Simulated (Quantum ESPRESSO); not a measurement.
# Zr L₃ ELNES/XANES of ZrCl (P-3m1) from DFT

Aim: the near-edge shape at the Zr L₃ edge of ZrCl (P-3m1), and what the core hole does to it.

Method: X-ray absorption near-edge structure, plane-wave PAW PBEsol, one-electron final states by a Lanczos continued fraction, in Quantum ESPRESSO 7.5.

## 1. The structure

It takes space group P-3m1 (No. 164, trigonal). Conventional cell: a = 3.347 Å, b = 3.347 Å, c = 9.568 Å, α = 90.00°, β = 90.00°, γ = 120.00°. Zr has 3 Cl at 2.64 Å nearest. Nearest to Cl lie 3 Zr at 2.64 Å. Farther neighbours and most contacts between anions are not listed.

As a file:

```cif
data_structure
_symmetry_space_group_name_H-M 'P-3m1'
_symmetry_Int_Tables_number 164
_cell_length_a 3.3472
_cell_length_b 3.3472
_cell_length_c 9.5681
_cell_angle_alpha 90.000
_cell_angle_beta 90.000
_cell_angle_gamma 120.000
_cell_volume 92.84
loop_
_atom_site_label
_atom_site_type_symbol
_atom_site_symmetry_multiplicity
_atom_site_Wyckoff_symbol
_atom_site_fract_x
_atom_site_fract_y
_atom_site_fract_z
_atom_site_occupancy
Zr1 Zr 2 d 0.33333 0.66667 0.36887 1
Cl1 Cl 2 d 0.33333 0.66667 0.81905 1
```

## 2. The field without a hole

The ground state comes first: it tells whether the system has a gap, which decides how the excited electron is treated.

File scf.in:

```
&control
   calculation='scf', prefix='x', pseudo_dir='../pp', outdir='tmp', tprnfor=.true.
/
&system
   ibrav=0, nat=4, ntyp=3, nbnd=23
   ecutwfc=46, ecutrho=350
   occupations='smearing', smearing='mv', degauss=0.015
/
&electrons
   conv_thr=4.0e-08, electron_maxstep=120
   mixing_beta=0.5
/
ATOMIC_SPECIES
Zr3 1.0 Zr.pbesol-spn-kjpaw.UPF
Zr 1.0 Zr.pbesol-spn-kjpaw.UPF
Cl 1.0 Cl.pbesol-nl-kjpaw.UPF
CELL_PARAMETERS angstrom
  3.34721105 0.00000000 0.00000000
  -1.67360552 2.89876980 0.00000000
  0.00000000 0.00000000 9.56814730
ATOMIC_POSITIONS crystal
Zr3  0.33333333 0.66666667 0.36887481
Zr   0.66666667 0.33333333 0.63112519
Cl   0.33333333 0.66666667 0.81905170
Cl   0.66666667 0.33333333 0.18094830
K_POINTS automatic
9 9 3 0 0 0
```

File Zr.pbesol-spn-kjpaw.ld1.in:

```
&input
   title='Zr', zed=40., rel=1, iswitch=3, dft='PBESOL',
   config='[Kr] 5s2 5p0 4d2'
/
&inputp
   file_pseudopw='Zr.pbesol-spn-kjpaw.UPF', author='',
   lpaw=.true.,
   pseudotype=3,
   lloc=-1,
   rcloc=1.5,
   which_augfun='PSQ',
   rmatch_augfun_nc=.true.,
   nlcc=.true.,
   new_core_ps=.true.,
   rcore=1.2,
   tm=.true.,
   lgipaw_reconstruction=.true., use_paw_as_gipaw=.true.
/
6
4S  1  0  2.00  0.00  1.20  1.30  0.0
5S  2  0  2.00  0.00  1.20  1.30  0.0
4P  2  1  6.00  0.00  1.20  1.50  0.0
5P  3  1  0.00  0.00  1.20  1.50  0.0
4D  3  2  2.00  0.00  1.20  1.60  0.0
4D  3  2  0.00  0.50  1.20  1.60  0.0
```

File Cl.pbesol-nl-kjpaw.ld1.in:

```
&input
   title='Cl', zed=17., rel=1, iswitch=3, dft='PBESOL',
   config='[Ne] 3s2 3p5 3d-1'
/
&inputp
   file_pseudopw='Cl.pbesol-nl-kjpaw.UPF', author='',
   lpaw=.true.,
   pseudotype=3,
   lloc=2,
   which_augfun='PSQ',
   rmatch_augfun_nc=.true.,
   nlcc=.true.,
   new_core_ps=.true.,
   rcore=1.3,
   tm=.true.,
   lgipaw_reconstruction=.true., use_paw_as_gipaw=.true.
/
5
3S  1  0  2.00  0.00  1.20  1.30  0.0
3S  1  0  0.00  6.20  1.20  1.30  0.0
3P  2  1  5.00  0.00  1.30  1.60  0.0
3P  2  1  0.00  3.20  1.30  1.60  0.0
3D  3  2  0.00  1.50  1.10  1.10  0.0
```

The run is started by

```bash
$ OMP_NUM_THREADS=1 mpirun --oversubscribe --bind-to none -np 4 pw.x -nk 4 -in scf.in > scf.out
```

The program printed:

```text
     [... banner and references ...]
using ibrav=0 with symmetry is DISCOURAGED, use correct ibrav instead

     G-vector sticks info
     --------------------

     Using Slab Decomposition

     bravais-lattice index     =            0
     lattice parameter (alat)  =       6.3253  a.u.
     unit-cell volume          =     626.5003 (a.u.)^3
     number of atoms/cell      =            4
     number of atomic types    =            3
     number of electrons       =        38.00
     number of Kohn-Sham states=           23
     kinetic-energy cutoff     =      46.0000  Ry
     charge density cutoff     =     350.0000  Ry
     scf convergence threshold =      4.0E-08
     mixing beta               =       0.5000
     number of iterations used =            8  plain     mixing
     Exchange-correlation= SLA  PW   PSX  PSC
                           (   1   4  10   8   0   0   0)

     celldm(1)=   6.325312  celldm(2)=   0.000000  celldm(3)=   0.000000
     celldm(4)=   0.000000  celldm(5)=   0.000000  celldm(6)=   0.000000

     crystal axes: (cart. coord. in units of alat)
               a(1) = (   1.000000   0.000000   0.000000 )
               a(2) = (  -0.500000   0.866025   0.000000 )
               a(3) = (   0.000000   0.000000   2.858543 )

     reciprocal axes: (cart. coord. in units 2 pi/alat)
               b(1) = (  1.000000  0.577350 -0.000000 )
               b(2) = (  0.000000  1.154701  0.000000 )
               b(3) = (  0.000000 -0.000000  0.349829 )

     PseudoPot. #1 for Zr:     Pseudo is Projector augmented-wave + core cor, Zval = 12.0

     PseudoPot. #2 for Zr:     Pseudo is Projector augmented-wave + core cor, Zval = 12.0

     PseudoPot. #3 for Cl:     Pseudo is Projector augmented-wave + core cor, Zval =  7.0

     atomic species   valence    mass     pseudopotential
     Zr3              12.00     1.00000     Zr( 1.00)
     Zr               12.00     1.00000     Zr( 1.00)
     Cl                7.00     1.00000     Cl( 1.00)

      6 Sym. Ops. (no inversion) found

   Cartesian axes

     site n.     atom                  positions (alat units)
         1        Zr3    tau(   1) = (  -0.0000000   0.5773503   1.0544446  )
         2        Zr     tau(   2) = (   0.5000000   0.2886751   1.8040986  )
         3        Cl     tau(   3) = (  -0.0000000   0.5773503   2.3412946  )
         4        Cl     tau(   4) = (   0.5000000   0.2886751   0.5172485  )

     number of k points=    31  Marzari-Vanderbilt smearing, width (Ry)=  0.0150
                       cart. coord. in units 2pi/alat
        k(    1) = (   0.0000000   0.0000000   0.0000000), wk =   0.0082305
        k(    2) = (   0.0000000   0.0000000   0.1166095), wk =   0.0164609
        k(    3) = (   0.0000000   0.1283001   0.0000000), wk =   0.0493827
        k(    4) = (   0.0000000   0.1283001   0.1166095), wk =   0.0493827
        k(    5) = (   0.0000000   0.2566001   0.0000000), wk =   0.0493827
[...]
k(   29) = (  -0.1111111  -0.3207501   0.1166095), wk =   0.0987654
        k(   30) = (  -0.1111111  -0.4490502   0.1166095), wk =   0.0987654
        k(   31) = (  -0.2222222  -0.5132002   0.1166095), wk =   0.0987654

     Dense  grid:    69305 G-vectors     FFT dimensions: (  40,  40, 108)

     Smooth grid:    26461 G-vectors     FFT dimensions: (  27,  27,  80)

     Initial potential from superposition of free atoms

     starting charge      37.9960, renormalised to      38.0000
     Starting wfcs are   34 randomized atomic wfcs
     Checking if some PAW data can be deallocated...

     per-process dynamical memory:    60.4 Mb

     Self-consistent Calculation

     iteration #  1     ecut=    46.00 Ry     beta= 0.50
     Davidson diagonalization with overlap
     ethr =  1.00E-02,  avg # of iterations =  2.0

     Threshold (ethr) on eigenvalues was too large:
     Diagonalizing with lowered threshold

[...]
total energy              =    -762.41022040 Ry
     estimated scf accuracy    <       0.00862020 Ry

[...]
total energy              =    -762.41252189 Ry
[...]
iteration # 10     ecut=    46.00 Ry     beta= 0.50
     Davidson diagonalization with overlap
     ethr =  2.38E-09,  avg # of iterations =  4.8

     total energy              =    -762.41252242 Ry
     estimated scf accuracy    <       0.00000032 Ry

     iteration # 11     ecut=    46.00 Ry     beta= 0.50
     Davidson diagonalization with overlap
     ethr =  8.49E-10,  avg # of iterations =  2.0

     total energy              =    -762.41252242 Ry
     estimated scf accuracy    <       0.00000006 Ry

     iteration # 12     ecut=    46.00 Ry     beta= 0.50
     Davidson diagonalization with overlap
     ethr =  1.57E-10,  avg # of iterations =  4.0

     End of self-consistent calculation

          k = 0.0000 0.0000 0.0000 (  3291 PWs)   bands (ev):

   -39.4794 -39.4025 -17.8309 -17.3672 -17.2728 -17.2728 -17.1924 -17.1924
    -7.5475  -7.4235   3.0053   3.8379   5.8474   5.8474   5.8665   5.8665
     7.0341   8.2254  10.2110  10.3549  10.3549  10.6330  10.6330

          k = 0.0000 0.0000 0.1166 (  3291 PWs)   bands (ev):

   -39.4794 -39.4024 -17.8308 -17.3673 -17.2728 -17.2728 -17.1924 -17.1924
    -7.5255  -7.4463   3.1680   3.6112   5.8268   5.8268   5.8877   5.8877
     7.2851   8.0208  10.2396  10.3580  10.3580  10.6223  10.6223

          k = 0.0000 0.1283 0.0000 (  3286 PWs)   bands (ev):

   -39.4707 -39.3979 -17.8081 -17.4199 -17.2909 -17.2835 -17.2545 -17.2028
[...]
7.2586   8.3338   9.9569  10.0210  10.4475  10.7202  10.8947

          k = 0.0000 0.1283 0.1166 (  3279 PWs)   bands (ev):

[...]
7.4171   8.1622   9.9475  10.0324  10.4498  10.8057  10.8824

          k = 0.0000 0.2566 0.0000 (  3308 PWs)   bands (ev):

[...]
7.5044   8.5133   9.3871   9.5644  10.7741  11.1352  11.5862

[...]
k = 0.2222 0.5132 0.1166 (  3302 PWs)   bands (ev):

[...]
k = 0.3333 0.5774 0.0000 (  3309 PWs)   bands (ev):

[...]
k = 0.3333 0.5774 0.1166 (  3315 PWs)   bands (ev):

[...]
k = 0.0000-0.1283 0.1166 (  3279 PWs)   bands (ev):

[...]
k = 0.0000-0.2566 0.1166 (  3298 PWs)   bands (ev):

[...]
k = 0.0000-0.3849 0.1166 (  3295 PWs)   bands (ev):

[...]
k = 0.0000-0.5132 0.1166 (  3310 PWs)   bands (ev):

[...]
k =-0.1111-0.3208 0.1166 (  3298 PWs)   bands (ev):

[...]
7.6851   8.5953   9.1246   9.5311  10.7283  11.7344  11.8621

          k =-0.1111-0.4491 0.1166 (  3307 PWs)   bands (ev):

[...]
-6.9412  -6.9001   3.1728   3.2580   4.1603   4.3791   4.9947   5.0163
     8.0156   8.2938   8.7311  10.0767  10.9731  12.2341  12.5495

          k =-0.2222-0.5132 0.1166 (  3302 PWs)   bands (ev):

   -39.3889 -39.3715 -17.7707 -17.7368 -17.5759 -17.4601 -17.4000 -17.3390
    -6.8320  -6.8090   3.2371   3.2877   4.1875   4.3316   4.4332   4.4598
     8.2284   8.6652   8.7723  10.2896  10.7035  12.5298  12.6374

     the Fermi energy is     9.5713 ev

!    total energy              =    -762.41252243 Ry
     total all-electron energy =    -16230.713050 Ry
     estimated scf accuracy    <       0.00000001 Ry
     smearing contrib. (-TS)   =      -0.00125264 Ry
     internal energy E=F+TS    =    -762.41126979 Ry

     The total energy is F=E-TS. E is the sum of the following terms:
     one-electron contribution =    -104.05640360 Ry
     hartree contribution      =      68.50713125 Ry
     xc contribution           =     -49.33029199 Ry
     ewald contribution        =    -169.36690648 Ry
     one-center paw contrib.   =    -508.16479896 Ry

     convergence has been achieved in  12 iterations

     Forces acting on atoms (cartesian axes, Ry/au):

     atom    1 type  1   force =     0.00000000    0.00000000   -0.00378084
     atom    2 type  2   force =     0.00000000    0.00000000    0.00377601
     atom    3 type  3   force =     0.00000000    0.00000000   -0.01084994
     atom    4 type  3   force =     0.00000000    0.00000000    0.01085478

     Total force =     0.016251     Total SCF correction =     0.000547

     XML data file, charge density, pseudopotentials, collected wavefunctions

=------------------------------------------------------------------------------=
   JOB DONE.
=------------------------------------------------------------------------------=
```

Run time: 18 s. Hardware: 4 MPI ranks of Arm Neoverse V2, shared host; peak memory 0.15 GiB; 72 s of CPU time.

Absorbing atoms carry a label of their own (element plus a letter or digit), as the spectrum program needs them as separate species.

The mesh shows no gap, so the system is treated as a metal and the core electron is put at the Fermi level (neutral cell).

## 3. Spectrum without a core hole, Zr atom 1

This cheap baseline ignores the attraction of the hole: it shows the absorber's empty states as they are in the ground state.

The absorber has 3 Cl at 2.64 Å (pyramidal, site symmetry 3m).

File xspectra.in:

```
&input_xspectra
   calculation='xanes_dipole', edge='L3'
   prefix='x', outdir='tmp', xiabs=1, xe0=9.5713
   xonly_plot=.false., x_save_file='xanes.sav'
   xniter=3000, xcheck_conv=20, xerror=0.005
   xcoordcrys=.false., xepsilon(1)=1, xepsilon(2)=0, xepsilon(3)=0
/
&plot
   xnepoint=413, xemin=-10, xemax=45, terminator=.true., cut_occ_states=.true.
   xgamma=0.4
/
&pseudos
   filecore='../Zr.wfc'
/
&cut_occ
   cut_desmooth=0.1, cut_stepl=0.05, cut_stepu=0.05, cut_ierror=1e-5
/
8 8 3 0 0 0
```

The run is started by

```bash
$ OMP_NUM_THREADS=1 mpirun --oversubscribe --bind-to none -np 4 xspectra.x -nk 4 -in xspectra.in > xspectra.out
```

The program printed:

```text
     [... banner and references ...]
Reading input_file

     calculation: xanes_dipole

     xepsilon  [cartesian coordinates]:   1.000000   0.000000   0.000000

     xonly_plot: FALSE
        => complete calculation: Lanczos + spectrum plot

     filecore (core-wavefunction file): ../Zr.wfc

     main plot parameters:
        cut_occ_states: TRUE
        gamma_mode:  constant
        -> using xgamma [eV]:  0.40
        xemin [eV]: -10.00
        xemax [eV]:  45.00
        xnepoint:  413
        xe0 [eV]:   9.571300 (energy zero read in input file)

[...]
Results of STEP 1 successfully written in x_save_file
     x_save_file name:
     ->  xanes.sav
     x_save_file version:  2

     ... End STEP 1 ...

     ... Begin STEP 2 ...

     The spectrum is calculated using the following parameters:
        xe0 [eV]:    9.5713
        the occupied states are elimintate from the spectrum
        xemin [eV]: -10.00
        xemax [eV]:  45.00
        xnepoint:  413
        constant broadening parameter [eV]:    0.400
        Core level energy [eV]:  -2223.
         (from electron binding energy of neutral atoms in X-ray data booklet)

     Cross-section successfully written in xanes.dat

     ... End STEP 2 ...

                                END JOB XSpectra
```

It took 3.8 min on 4 MPI ranks; peak memory 0.12 GiB; 15 min of CPU time.

The core hole lives too briefly for so narrow a line (tabulated full width 1.6 eV). The run keeps xgamma small, and the tables are broadened afterwards: Lorentzian half width 0.79 eV up to 4 eV, rising linearly to 1.75 eV at 25 eV (not a setting of the program: the run's 0.4 eV curve was folded afterwards with a further Lorentzian).

The Zr L₃ spectrum, Zr atom 1, no core hole (energy from the energy zero of the input (xe0, at the border of filled and empty states); intensity scaled to a mean of 1 over the first 20 eV; folded afterwards to Lorentzian half width 0.79 eV up to 4 eV, rising linearly to 1.75 eV at 25 eV; the points at xe0, where the cut of filled states can leave a spike, are interpolated; polarised curves are means over the symmetry-equivalent atoms):

```
E (eV)  isotropic  ε ⊥ c  ε ∥ c
  -2.0       0.20   0.20   0.20
  -1.5       0.26   0.26   0.26
  -1.0       0.36   0.37   0.36
  -0.5       0.55   0.55   0.54
   0.0       0.84   0.85   0.82
   0.5       1.17   1.18   1.15
   1.0       1.44   1.44   1.43
   1.5       1.58   1.58   1.58
   2.0       1.72   1.71   1.72
   2.5       2.07   2.05   2.10
   3.0       2.57   2.53   2.65
   3.5       2.90   2.84   3.04
   4.0       2.66   2.61   2.74
   4.5       1.91   1.91   1.90
   5.0       1.34   1.37   1.29
   5.5       1.06   1.09   1.00
   6.0       0.92   0.93   0.88
   6.5       0.83   0.83   0.82
   7.0       0.76   0.75   0.78
   7.5       0.72   0.70   0.75
   8.0       0.71   0.69   0.75
   8.5       0.73   0.71   0.76
   9.0       0.74   0.73   0.75
   9.5       0.74   0.75   0.73
  10.0       0.76   0.79   0.72
  10.5       0.78   0.80   0.73
  11.0       0.77   0.79   0.73
  11.5       0.77   0.78   0.74
  12.0       0.76   0.77   0.75
  12.5       0.74   0.74   0.74
  13.0       0.69   0.69   0.70
  13.5       0.64   0.63   0.65
  14.0       0.59   0.59   0.61
  14.5       0.56   0.56   0.58
  15.0       0.55   0.55   0.55
  15.5       0.54   0.54   0.53
  16.0       0.54   0.55   0.53
  16.5       0.55   0.55   0.53
  17.0       0.56   0.56   0.54
  17.5       0.56   0.57   0.54
  18.0       0.57   0.58   0.55
  18.5       0.58   0.59   0.56
  19.0       0.59   0.60   0.58
  19.5       0.59   0.59   0.58
  20.0       0.58   0.58   0.59
  20.5       0.58   0.57   0.59
  21.0       0.58   0.57   0.59
  21.5       0.58   0.57   0.59
  22.0       0.58   0.57   0.59
  22.5       0.57   0.57   0.59
  23.0       0.57   0.56   0.59
  23.5       0.56   0.55   0.58
  24.0       0.55   0.55   0.57
  24.5       0.54   0.54   0.55
  25.0       0.53   0.53   0.53
  25.5       0.52   0.52   0.52
  26.0       0.52   0.52   0.51
  26.5       0.51   0.51   0.50
  27.0       0.51   0.51   0.50
  27.5       0.50   0.51   0.50
  28.0       0.50   0.51   0.50
  28.5       0.50   0.51   0.50
  29.0       0.51   0.51   0.51
  29.5       0.51   0.51   0.51
  30.0       0.52   0.51   0.52
  30.5       0.52   0.52   0.53
  31.0       0.52   0.52   0.53
  31.5       0.52   0.52   0.53
  32.0       0.52   0.51   0.52
```

Main maxima below 30 eV (height): 3.6 eV (2.91) and 10.6 eV (0.78). At an L edge the dipole rule selects empty d (and weakly s) states on the absorber, and the strong line at the onset measures the empty part of its d band.

## 4. Supercell without a hole, the energy reference

The photon energy needs a difference of total energies, so the cell and mesh of the coming hole run are first run without a hole.

File scf.in:

```
&control
   calculation='scf', prefix='x', pseudo_dir='../pp', outdir='tmp', tprnfor=.true.
/
&system
   ibrav=0, nat=12, ntyp=2, nbnd=70
   ecutwfc=46, ecutrho=350
   occupations='smearing', smearing='mv', degauss=0.015
/
&electrons
   conv_thr=1.2e-07, electron_maxstep=120
   mixing_beta=0.5
/
ATOMIC_SPECIES
Zr 1.0 Zr.pbesol-spn-kjpaw.UPF
Cl 1.0 Cl.pbesol-nl-kjpaw.UPF
CELL_PARAMETERS angstrom
  5.02081657 2.89876980 0.00000000
  0.00000000 -5.79753960 0.00000000
  0.00000000 0.00000000 -9.56814730
ATOMIC_POSITIONS crystal
Zr   0.00000000 0.66666667 0.63112519
Zr   0.33333333 0.33333333 0.63112519
Zr   0.66666667 0.00000000 0.63112519
Zr   0.33333333 0.00000000 0.36887481
Zr   0.66666667 0.66666667 0.36887481
Zr   0.00000000 0.33333333 0.36887481
Cl   0.00000000 0.66666667 0.18094830
Cl   0.33333333 0.33333333 0.18094830
Cl   0.66666667 0.00000000 0.18094830
Cl   0.33333333 0.00000000 0.81905170
Cl   0.66666667 0.66666667 0.81905170
Cl   0.00000000 0.33333333 0.81905170
K_POINTS automatic
5 5 3 0 0 0
```

The run is started by

```bash
$ OMP_NUM_THREADS=1 mpirun --oversubscribe --bind-to none -np 4 pw.x -nk 4 -in scf.in > scf.out
```

The program printed:

```text
     [... banner and references ...]
[banner, memory and clock lines left out]
Found identity + (  0.3333 -0.3333  0.0000) symmetry
     This is a supercell, fractional translations are disabled
     using ibrav=0 with symmetry is DISCOURAGED, use correct ibrav instead

     G-vector sticks info

     bravais-lattice index     =            0
     lattice parameter (alat)  =      10.9558  a.u.
     unit-cell volume          =    1879.5009 (a.u.)^3
[...]
atom    1 type  1   force =     0.00000000    0.00000741   -0.00377333
     atom    2 type  1   force =     0.00000642   -0.00000371   -0.00377333
     atom    3 type  1   force =    -0.00000642   -0.00000371   -0.00377333
[...]
atom   11 type  2   force =    -0.00000139    0.00000080    0.01108883
     atom   12 type  2   force =    -0.00000000   -0.00000161    0.01108883

     Total force =     0.028691     Total SCF correction =     0.000575

     XML data file, charge density, pseudopotentials, collected wavefunctions
[key lines of the parts left out:]
!    total energy              =   -2287.23712253 Ry
the Fermi energy is     9.5960 ev
convergence has been achieved in  10 iterations
```

Elapsed: 60 s, on 4 MPI ranks; peak memory 0.41 GiB.

Reference energy: -662490.297 eV with the cores included.

[end of part 1 of 4]

[Banner, clock and machine lines of the logs are left out without a mark of their own.]

[Logs are printed without paths, hosts, clocks, repeated set-up lines and the standing remarks that a program may print on its own settings, such as how far it seeks lower states.]

[Hosts, paths, dates, database ids (printed as entryN), source tags and the programs' standing remarks are cut or masked in the printed files.]

[Lists of maxima count a maximum above −3 eV only where it reaches 4 % of the highest in the window and stands out from its surroundings by 2 % of it (1.5 % where it reaches 55 %); shoulders and weaker maxima are passed over, and of the rest the first, up to two pre-edge ones and the few strongest are named.]
